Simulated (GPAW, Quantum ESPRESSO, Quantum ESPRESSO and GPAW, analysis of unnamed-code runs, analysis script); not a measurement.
# V_Li in Li2O (Fm-3m): one cell, two programs (Quantum ESPRESSO and GPAW)

How far apart do two plane-wave programs put the levels and formation energies of V_Li in Li2O (Fm-3m)? Both take a cell of 81 host atoms with 1 Li taken out.

Program: Quantum ESPRESSO and GPAW. Level of theory: two programs on one cell. Results are calculated unless marked as measured.

## 1. Set-up

The cell holds 80 atoms: 53 Li and 27 O. Cell: a = 9.719 Å, b = 9.719 Å, c = 9.719 Å, α = 60.0°, β = 60.0°, γ = 60.0°. It derives from Li2O (space group Fm-3m). Nearest the centre at fractional (0.250, 0.583, 0.583): O53 at 1.98 Å, O26 at 1.98 Å, O44 at 1.98 Å, O50 at 1.98 Å, Li25 at 2.29 Å, Li40 at 2.29 Å, Li43 at 2.29 Å, Li22 at 2.29 Å.

Coordinates:

```
CELL_PARAMETERS angstrom
0.00000 6.87259 6.87259
6.87259 0.00000 6.87259
6.87259 6.87259 0.00000
ATOMIC_POSITIONS crystal
Li 0.25000 0.25000 0.25000
Li 0.08333 0.08333 0.08333
O 0.00000 0.00000 0.00000
Li 0.25000 0.25000 0.58333
Li 0.08333 0.08333 0.41667
O 0.00000 0.00000 0.33333
Li 0.25000 0.25000 0.91667
Li 0.08333 0.08333 0.75000
O 0.00000 0.00000 0.66667
Li 0.25000 0.58333 0.25000
Li 0.08333 0.41667 0.08333
O 0.00000 0.33333 0.00000
Li 0.08333 0.41667 0.41667
O 0.00000 0.33333 0.33333
Li 0.25000 0.58333 0.91667
Li 0.08333 0.41667 0.75000
O 0.00000 0.33333 0.66667
Li 0.25000 0.91667 0.25000
Li 0.08333 0.75000 0.08333
O 0.00000 0.66667 0.00000
Li 0.25000 0.91667 0.58333
Li 0.08333 0.75000 0.41667
O 0.00000 0.66667 0.33333
Li 0.25000 0.91667 0.91667
Li 0.08333 0.75000 0.75000
O 0.00000 0.66667 0.66667
Li 0.58333 0.25000 0.25000
Li 0.41667 0.08333 0.08333
O 0.33333 0.00000 0.00000
Li 0.58333 0.25000 0.58333
Li 0.41667 0.08333 0.41667
O 0.33333 0.00000 0.33333
Li 0.58333 0.25000 0.91667
Li 0.41667 0.08333 0.75000
O 0.33333 0.00000 0.66667
Li 0.58333 0.58333 0.25000
Li 0.41667 0.41667 0.08333
O 0.33333 0.33333 0.00000
Li 0.58333 0.58333 0.58333
Li 0.41667 0.41667 0.41667
O 0.33333 0.33333 0.33333
Li 0.58333 0.58333 0.91667
Li 0.41667 0.41667 0.75000
O 0.33333 0.33333 0.66667
Li 0.58333 0.91667 0.25000
Li 0.41667 0.75000 0.08333
O 0.33333 0.66667 0.00000
Li 0.58333 0.91667 0.58333
Li 0.41667 0.75000 0.41667
O 0.33333 0.66667 0.33333
Li 0.58333 0.91667 0.91667
Li 0.41667 0.75000 0.75000
O 0.33333 0.66667 0.66667
Li 0.91667 0.25000 0.25000
Li 0.75000 0.08333 0.08333
O 0.66667 0.00000 0.00000
Li 0.91667 0.25000 0.58333
Li 0.75000 0.08333 0.41667
O 0.66667 0.00000 0.33333
Li 0.91667 0.25000 0.91667
Li 0.75000 0.08333 0.75000
O 0.66667 0.00000 0.66667
Li 0.91667 0.58333 0.25000
Li 0.75000 0.41667 0.08333
O 0.66667 0.33333 0.00000
Li 0.91667 0.58333 0.58333
Li 0.75000 0.41667 0.41667
O 0.66667 0.33333 0.33333
Li 0.91667 0.58333 0.91667
Li 0.75000 0.41667 0.75000
O 0.66667 0.33333 0.66667
Li 0.91667 0.91667 0.25000
Li 0.75000 0.75000 0.08333
O 0.66667 0.66667 0.00000
Li 0.91667 0.91667 0.58333
Li 0.75000 0.75000 0.41667
O 0.66667 0.66667 0.33333
Li 0.91667 0.91667 0.91667
Li 0.75000 0.75000 0.75000
O 0.66667 0.66667 0.66667
```

The host's dielectric constants go in as inputs: 2.94 for the electrons alone, 7.43 with the ions, from a response run on this crystal (DFPT, PBEsol, ph.x of Quantum ESPRESSO) at that run's own cell.

The cell's shortest repeat is 9.7 Å.

## 2. Quantum ESPRESSO: the charge states

Each charge needs its own total energy at its own relaxed structure. The first state starts from small random displacements of the atoms near the defect, and the others from the structure of a charge already relaxed. A uniform background keeps charged cells neutral.

Method: Quantum ESPRESSO plane-wave DFT, PBEsol, GBRV 1.5 PBEsol potentials. One state in full; the table below says how the others differ.

File pw.in:

```
&CONTROL
  calculation = 'relax'
  prefix = 'pwscf'
  outdir = './tmp'
  pseudo_dir = './pseudo'
  tprnfor = .true.
  disk_io = 'low'
  nstep = 70
  forc_conv_thr = 0.00097
  etot_conv_thr = 0.0001
/
&SYSTEM
  ibrav = 0
  nat = 80
  ntyp = 2
  ecutwfc = 40
  ecutrho = 324
  nbnd = 165
  occupations = 'fixed'
  tot_charge = -1
  nosym = .true.
/
&ELECTRONS
  conv_thr = 8d-08
  electron_maxstep = 100
  mixing_beta = 0.5
/
&IONS
  ion_dynamics = 'bfgs'
/
ATOMIC_SPECIES
Li     6.9400 li_pbesol_v1.4.uspp.F.UPF
O     15.9990 o_pbesol_v1.2.uspp.F.UPF
CELL_PARAMETERS angstrom
   0.0000000000    6.8725859232    6.8725859232
   6.8725859232    0.0000000000    6.8725859232
   6.8725859232    6.8725859232    0.0000000000
ATOMIC_POSITIONS crystal
Li     0.2500000000    0.2500000000    0.2500000000
Li     0.0833333333    0.0833333333    0.0833333333
[... 1 atom line left out ...]
Li     0.2484315119    0.2562658983    0.5806886051
[... 11 atom lines left out ...]
Li     0.0849856185    0.4106793473    0.7505934417
[... 5 atom lines left out ...]
Li     0.0831843477    0.7443465092    0.4210016423
[... 2 atom lines left out ...]
Li     0.0797105010    0.7464070414    0.7542642648
O      0.0022024421    0.6605229948    0.6675042269
[... 12 atom lines left out ...]
Li     0.5792779127    0.5825814983    0.5822467476
Li     0.4203096538    0.4122605159    0.4202068081
[... 2 atom lines left out ...]
Li     0.4175198922    0.4158029292    0.7449329963
O      0.3380372735    0.3291897599    0.6637906725
[... 4 atom lines left out ...]
Li     0.4141879324    0.7454363275    0.4209496933
O      0.3331129893    0.6670949140    0.3280973174
[... 2 atom lines left out ...]
O      0.3392135090    0.6645334846    0.6666347473
[... 26 atom lines left out ...]
O      0.6666666667    0.6666666667    0.6666666667
K_POINTS crystal
1
0.25 0.25 0.25 1.0
```

File pp_potential.in:

```
&INPUTPP
  prefix = 'pwscf'
  outdir = './tmp'
  filplot = 'potential.dat'
  plot_num = 11
/
&PLOT
  nfile = 1
  filepp(1) = 'potential.dat'
  iflag = 3
  output_format = 6
  fileout = 'potential.cube'
/
```

On the command line:

```bash
$ OMP_NUM_THREADS=1 mpirun -n 4 pw.x -in pw.in > pw.out
$ OMP_NUM_THREADS=1 mpirun -n 4 pp.x -in pp_potential.in > pp_potential.out
```

Output:

```text
[shortened: banners, details of potentials and solvers, and blank lines are left out]
     one sub-group per band group will be used
     scalapack distributed-memory algorithm (size of sub-group:  2*  2 procs)
     bravais-lattice index     =            0
     lattice parameter (alat)  =      18.3668  a.u.
     unit-cell volume          =    4381.1400 (a.u.)^3
     number of atoms/cell      =           80
     number of atomic types    =            2
     number of electrons       =       322.00
     number of Kohn-Sham states=          165
     kinetic-energy cutoff     =      40.0000  Ry
     charge density cutoff     =     324.0000  Ry
     scf convergence threshold =      8.0E-08
     mixing beta               =       0.5000
     number of iterations used =            8  plain     mixing
     energy convergence thresh.=      1.0E-04
     force convergence thresh. =      9.7E-04
     Exchange-correlation= SLA  PW   PSX  PSC
                           (   1   4  10   8   0   0   0)
[...]
total energy              =   -1638.44297979 Ry
     estimated scf accuracy    <          8.7E-10 Ry
     iteration #  8     ecut=    40.00 Ry     beta= 0.50
[...]
k = 0.1768 0.1768 0.1768 ( 18717 PWs)   bands (ev):
   -39.5497 -39.5080 -39.4987 -39.4986 -39.4744 -39.4708 -39.4701 -39.4591
[...]
highest occupied, lowest unoccupied level (ev):     2.7495    8.2448
!    total energy              =   -1638.44297979 Ry
     estimated scf accuracy    <          5.3E-11 Ry
[...]
convergence has been achieved in   8 iterations
     Forces acting on atoms (cartesian axes, Ry/au):
     atom    1 type  1   force =     0.00025739   -0.00063757   -0.00034499
[...]
Total force =     0.004831     Total SCF correction =     0.000006
[...]
bfgs converged in  14 scf cycles and  13 bfgs steps
[...]
End of BFGS Geometry Optimization
     Final energy             =   -1638.4429797941 Ry
[...]
ATOMIC_POSITIONS (crystal)
Li               0.2481391159        0.2498004826        0.2509631075
[...]
JOB DONE.
```

The job ended after 14 min (4 MPI ranks of Arm Neoverse V1, shared host; peak memory 2 GiB).

The runs, on 4 MPI ranks of Arm Neoverse V1, shared host:

```csv
charge,moment held (μB),k-points,occupations,outcome,force calls,largest force component (eV/Å),time
−1,no spin,"one point at (¼, ¼, ¼)",fixed,converged,14,0.021,14 min
+1,no spin,"one point at (¼, ¼, ¼)",fixed,not converged,-,-,8.3 min
+1,no spin,"one point at (¼, ¼, ¼)",0.01 eV wide,converged,9,0.017,13 min
+1,2,"one point at (¼, ¼, ¼)",fixed,converged,5,0.022,12 min
0,1,"one point at (¼, ¼, ¼)",fixed,converged,9,0.023,25 min
```

## 3. GPAW: the charge states

Each charge needs its own total energy at its own relaxed structure. GPAW starts from the structures that Quantum ESPRESSO relaxed in the same cell. A uniform background keeps charged cells neutral.

Method: GPAW plane-wave PAW DFT, PBEsol. One state in full; the table below says how the others differ.

File run.py:

```python
import numpy as np
from ase.io import read, write
from ase.parallel import parprint, world
from gpaw import GPAW, PW
from gpaw import setup_paths
from ase.optimize import BFGS

setup_paths.insert(0, '.')
atoms = read('POSCAR')
calc = GPAW(mode=PW(550),
            xc='PBEsol',
            kpts=[[0.25, 0.25, 0.25]],
            charge=-1,
            occupations={'name': 'fermi-dirac', 'width': 0.001},
            nbands=116,
            convergence={'density': 1e-05, 'forces': 0.001},
            maxiter=150,
            symmetry='off',
            txt='gpaw.txt')
atoms.calc = calc
opt = BFGS(atoms, trajectory='relax.traj', logfile='-')
done = opt.run(fmax=0.025, steps=80)
parprint('Converged:', done)
energy = atoms.get_potential_energy()
forces = atoms.get_forces()
parprint(f'Energy: {energy:.6f} eV, largest force {np.linalg.norm(forces, axis=1).max():.4f} eV/A')
calc.write('gs.gpw')
write('final.xyz', atoms)
for s in range(calc.get_number_of_spins()):
    parprint('Levels (eV), spin', s, calc.get_eigenvalues(kpt=0, spin=s)[-16:].round(3))
field = calc.get_electrostatic_potential()
if world.rank == 0:
    np.save('potential.npy', field)
field = calc.get_pseudo_density()
if world.rank == 0:
    np.save('density.npy', field)
```

File POSCAR:

```
Li O  Li O  Li O  Li O  Li O  Li O  Li O  Li O  Li O  Li O  Li O  Li O  Li O  Li O  Li O  Li O  Li O  Li O  Li O  Li O  Li O  Li O  Li O  Li O  Li O  Li O  Li O 
 1.0000000000000000
     0.0000000000000000    6.8725859230957198    6.8725859230957198
     6.8725859230957198    0.0000000000000000    6.8725859230957198
     6.8725859230957198    6.8725859230957198    0.0000000000000000
 Li  O   Li  O   Li  O   Li  O   Li  O   Li  O   Li  O   Li  O   Li  O   Li  O   Li  O   Li  O   Li  O   Li  O   Li  O   Li  O   Li  O   Li  O   Li  O   Li  O   Li  O   Li  O   Li  O   Li  O   Li  O   Li  O   Li  O  
   2   1   2   1   2   1   2   1   1   1   2   1   2   1   2   1   2   1   2   1   2   1   2   1   2   1   2   1   2   1   2   1   2   1   2   1   2   1   2   1   2   1   2   1   2   1   2   1   2   1   2   1   2   1
Direct
  0.2481391158966129  0.2498004826269964  0.2509631075421280
  0.0830415325630936  0.0833444650990792  0.0839888887122839
[... 13 atom lines left out ...]
  0.1007414364114123  0.4332055878080165  0.7331485559062144
[... 4 atom lines left out ...]
  0.2516639178381906  0.9145082968723428  0.5856700405682743
  0.1011974478318242  0.7312625061935428  0.4347554381645772
[... 2 atom lines left out ...]
  0.0999400568468558  0.7324571613081858  0.7338156778324773
 -0.0151119047984160  0.6708256364865907  0.6722037594553576
[... 12 atom lines left out ...]
  0.5814324703804554  0.5848074050489360  0.5852983631690563
  0.3997561314816326  0.4334354755186280  0.4341225278447596
[... 2 atom lines left out ...]
  0.3993603311923205  0.4332739738814128  0.7331460043867976
  0.3384648399521144  0.3174941073383873  0.6717486880501233
[... 4 atom lines left out ...]
  0.3992239333589772  0.7326840267357069  0.4340039790306460
  0.3385344263595388  0.6710570298592666  0.3181952177779184
[... 2 atom lines left out ...]
  0.3381726592976758  0.6711253449865391  0.6719435996724703
[... 26 atom lines left out ...]
  0.6661952515388883  0.6665758851676109  0.6673158464881986
```

On the command line:

```bash
$ gpaw-setup -f PBEsol Li O
$ OMP_NUM_THREADS=1 mpirun -n 4 gpaw python run.py > stdout
```

Output:

```text
[shortened: banners, details of potentials and solvers, and blank lines are left out]
Input parameters:
  mode=PW(ecut=550.0),
  charge=-1,
  convergence={'density': 1e-05, 'forces': 0.001},
  kpts=KPoints(kpts=array([[0.25, 0.25, 0.25]])),
  maxiter=150,
  nbands=116,
  occupations=Occupations(name='fermi-dirac', width=0.001),
  symmetry=Symmetry(point_group=False, time_reversal=False),
  xc=XC(name='PBEsol')
Atoms  # Å, Bohr magnetons
|    | symbol |         x |         y |         z |    initial magnetic moments |
|  0 |     Li |  3.441541 |  3.430123 |  3.422133 | ( 0.0000,  0.0000,  0.0000) |
[...]
Unit cell  # Å
| periodic |        x |        y |        z |  lengths |    angles |
|      yes | 0.000000 | 6.872586 | 6.872586 | 9.719304 | 60.000000 |
|      yes | 6.872586 | 0.000000 | 6.872586 | 9.719304 | 60.000000 |
|      yes | 6.872586 | 6.872586 | 0.000000 | 9.719304 | 60.000000 |
Number of symmetries: 1
[...]
Fermi level: 3.353
[...]
| band index |      eig [eV] | occ [0-2] |
|          0 |       -14.180 |     2.000 |
[...]
Gap: 5.474 eV
[...]
Forces  # eV/Ang
|        x |        y |        z |
|  0.00528 | -0.01542 | -0.00769 |  # Li   0
[...]
SCF iterations
|iter     | |      energy | eigst |  dens |force |
[...]
Converged in 8 steps
[...]
Energy contributions relative to reference atoms: (reference = -65572.008562)
Energy contributions:
  Kinetic:         446.225052
  Coulomb:        -387.674131
  Zero:              3.275767
  External:          0.000000
  Xc:             -452.328696
  Entropy:          -0.000000
[...]
Free energy:    -390.502008
  Extrapolated:   -390.502008
[...]
Fermi level: 3.353
[...]
| band index |      eig [eV] | occ [0-2] |
|          0 |       -14.184 |     2.000 |
[...]
Gap: 5.470 eV
[...]
Forces  # eV/Ang
|        x |        y |        z |
|  0.00237 | -0.00743 | -0.00460 |  # Li   0
[key lines of the parts left out:]
dipole moment: (221.218343, -85.673872, 27.483322)  # |e|*Ang
```

The runs, on 4 MPI ranks of Arm Neoverse V1, shared host:

```csv
charge,moment held (μB),k-points,occupations,outcome,force calls,largest force component (eV/Å)
−1,no spin,"one point at (¼, ¼, ¼)",0.001 eV wide,converged,3,0.013
+1,no spin,"one point at (¼, ¼, ¼)",0.01 eV wide,converged,3,0.014
+1,2,"one point at (¼, ¼, ¼)",0.001 eV wide,converged,3,0.016
0,1,"one point at (¼, ¼, ¼)",0.001 eV wide,converged,3,0.018
```

## 4. Corrections

A charged cell interacts with its periodic copies and the background. The energy of a point charge, screened by the host's static dielectric constant, removes the leading part. The potential at far atoms (Gaussian weight of 0.7 Å), less the host's and less the model's, gives a shift, which enters times the charge. Each program has its own host run, band edges and elemental references.

Quantum ESPRESSO, by state, in eV:

```csv
charge,moment (μB),"energy over the host, electrons at the valence top",point-charge term,shift at far sites,its spread,correction
−1,0,199.000,0.323,-0.043,0.076,0.367
+1,0,199.269,0.323,-0.262,0.054,0.062
+1,2,199.209,0.323,-0.259,0.057,0.064
0,1,199.089,0.000,-0.152,0.065,0.000
```

GPAW, by state, in eV:

```csv
charge,moment (μB),"energy over the host, electrons at the valence top",point-charge term,shift at far sites,its spread,correction
−1,0,5.471,0.323,-0.032,0.075,0.355
+1,0,5.692,0.323,-0.245,0.055,0.078
+1,2,5.632,0.323,-0.243,0.057,0.081
0,1,5.536,0.000,-0.135,0.065,0.000
```

## 5. Side by side

Gap and levels in eV, each from its own valence top; in brackets without the correction:

```csv
program,gap,(+1/0),(0/−1)
Quantum ESPRESSO,4.891,-0.184 (-0.119),0.277 (-0.089)
GPAW,4.871,-0.177 (-0.096),0.290 (-0.065)
```

Formation energies in eV, Fermi level at the valence top, the exchanged atoms taken from or given to their elements:

```csv
charge,Quantum ESPRESSO,GPAW,difference
+1,3.756,3.755,-0.001
0,3.573,3.578,0.005
−1,3.850,3.868,0.018
```

## 6. Results

```
difference in the gap                    : 0.020 eV
largest difference in a level            : 0.013 eV
largest difference in a formation energy : 0.018 eV
```

In words: The corrected levels differ by at most 0.013 eV, at (0/−1), the gaps by 0.020 eV and the formation energies by 0.018 eV. Quantum ESPRESSO gives (0/−1) at 0.28 eV from the valence top, in doubt (see the remarks), in a gap of 4.89 eV (charges −1 to +1 were run). GPAW gives (0/−1) at 0.29 eV from the valence top, in doubt (see the remarks), in a gap of 4.87 eV (charges −1 to +1 were run). From the first structures the second relaxations gained at most 0.001 eV. The remarks that follow take the numbers of Quantum ESPRESSO. Of the steps between neighbouring charges, (+1/0) (-0.18 eV) lies outside the gap. Where such a step puts a carrier into a host band, it costs more at these k-points than at the band edge (no band-filling term is applied), and its value means little; where the carrier stays bound, the too small gap or a large relaxation puts the step outside. (0/−1) stands at 0.28 eV corrected and at 0.06 eV with the shift of the neutral cell alone; the second value is within 0.25 eV of a band edge or past it. The correction assumes a bound carrier. At charge 0 and +1 the lowest empty level stands within 0.1 eV of the host's valence top or under it, so that hole isn't clearly bound. Under Li-rich conditions the lowest formation energy of the charges run is negative for Fermi levels from 3.85 to 4.89 eV. Under O-rich conditions the lowest formation energy of the charges run is negative for Fermi levels from 1.03 to 4.89 eV. Where the chemical potentials rest on the O2 molecule, as in the limit rich in that element, it is taken at 0 K, with no correction of the binding and no zero-point energy. Core time for the states listed: 4.8 h with Quantum ESPRESSO, the first from displaced ideal sites and the others chained to it, on shared hosts. Agreement tests the programs, not the model: both share the functional, the cell, the sampling and the correction. What this leaves open: one k-point off the zone centre stands for the whole zone; PBEsol makes the gap too small and tends to spread out bound carriers.

[Logs are printed without paths, hosts, clocks, repeated set-up lines and the standing remarks that a program may print on its own settings, such as how far it seeks lower states.]

[Hosts, paths, dates, database ids (printed as entryN), source tags and the programs' standing remarks are cut or masked in the printed files.]

[Where a table of states has a column of steps, it counts the stored structures, which are thinned; the runs took as many ionic steps or more.]

[For some hosts the program warned that the k-mesh of the response run may be too coarse for force constants and the static dielectric constant; such warnings are not shown here.]

[This study's Quantum ESPRESSO runs used version 7.5.]
